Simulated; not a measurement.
Records of electronic-structure calculations.

### Angle-resolved view of four-layer GeS

The cell holds 16 atoms: 8 Ge and 8 S. Its edges and angles: a = 3.862 Å, b = 3.868 Å, c = 34.057 Å, α = 90.0°, β = 90.0°, γ = 90.0°. It derives from GeS. How the cell was made: sheets cut from a layered crystal; 4 sheets. Regions: L1, 2 atoms (1 S and 1 Ge); L2, 2 atoms (1 Ge and 1 S); L3, 2 atoms (1 S and 1 Ge); mid, 4 atoms (2 S and 2 Ge); rest, 6 atoms (3 S and 3 Ge). Vacuum lies along c.

| Quantity | Value |
| --- | --- |
| method | DFT, LDA, plane-wave PAW, default files, scalar-relativistic |
| program | unnamed code |
| settings of one run | cutoff 420 eV, 8×8×1 k-mesh, Fermi-Dirac occupations, smearing width 0.02 eV, photon energies (21.2, 150, 1486.7, 2984.3, 5414.7) eV, gaussian fwhm 0.3 eV, lorentzian fwhm at zero 0.2 eV, lorentzian slope 0.03 eV per eV, sample temperature 77 K, light unpolarised, analyser angle 54.7 deg from the beam (unpolarised) or the polarisation (linear), emission gaussian fwhm 0.2 eV, emission angle 60 deg from the normal, DOS method Gaussian, spectral half width 0.2 eV, supercell matrix ([1, 0, 0], [0, 1, 0], [0, 0, 1]), primitive lattice ([3.861751, 0.0, 0.0], [0.0, 3.868238, 0.0], [0.0, 0.0, 34.057346]) Å, paw, PAW set soft 2 |
| cost | 2 runs, 100 s in all on 8 threads of Arm Neoverse V2, shared host (the runs of this entry) |
| notes | The program’s warnings: xc potential rough in thin density. At 1486.7 eV the valence spectrum has its highest listed peaks within 13 eV at 0.8 eV (mixed, S 3p leading), 2.0 eV (S 3p), 3.5 eV (mixed, S 3p leading), 7.9 eV (Ge 4s) and 12.6 eV (S 3s), and the deeper Ge 3d line at 24.6 eV is higher still (without the spin–orbit splitting that a measurement shows). The affinity uses the Kohn–Sham gap, which is too small, so the true affinity is lower and the true ionisation potential usually higher. |
| ionisation potential | 4.83 eV |
| electron affinity (Kohn–Sham) | 4.07 eV |

The valence top of four-layer GeS lies 4.83 eV below the vacuum and the lowest empty level 4.07 eV. At 21.2 eV the valence spectrum has its highest listed peaks within 10.8 eV at 0.8 eV (S 3p), 2.1 eV (S 3p) and 3.5 eV (S 3p).

[Hosts, paths, dates, database ids (printed as entryN), source tags and the programs' standing remarks are cut or masked in the printed files.]

[Maps of the electrostatic potential energy from the program leave out the sawtooth potential of an applied field or a dipole correction, so their vacuum need not be flat; work functions include it.]
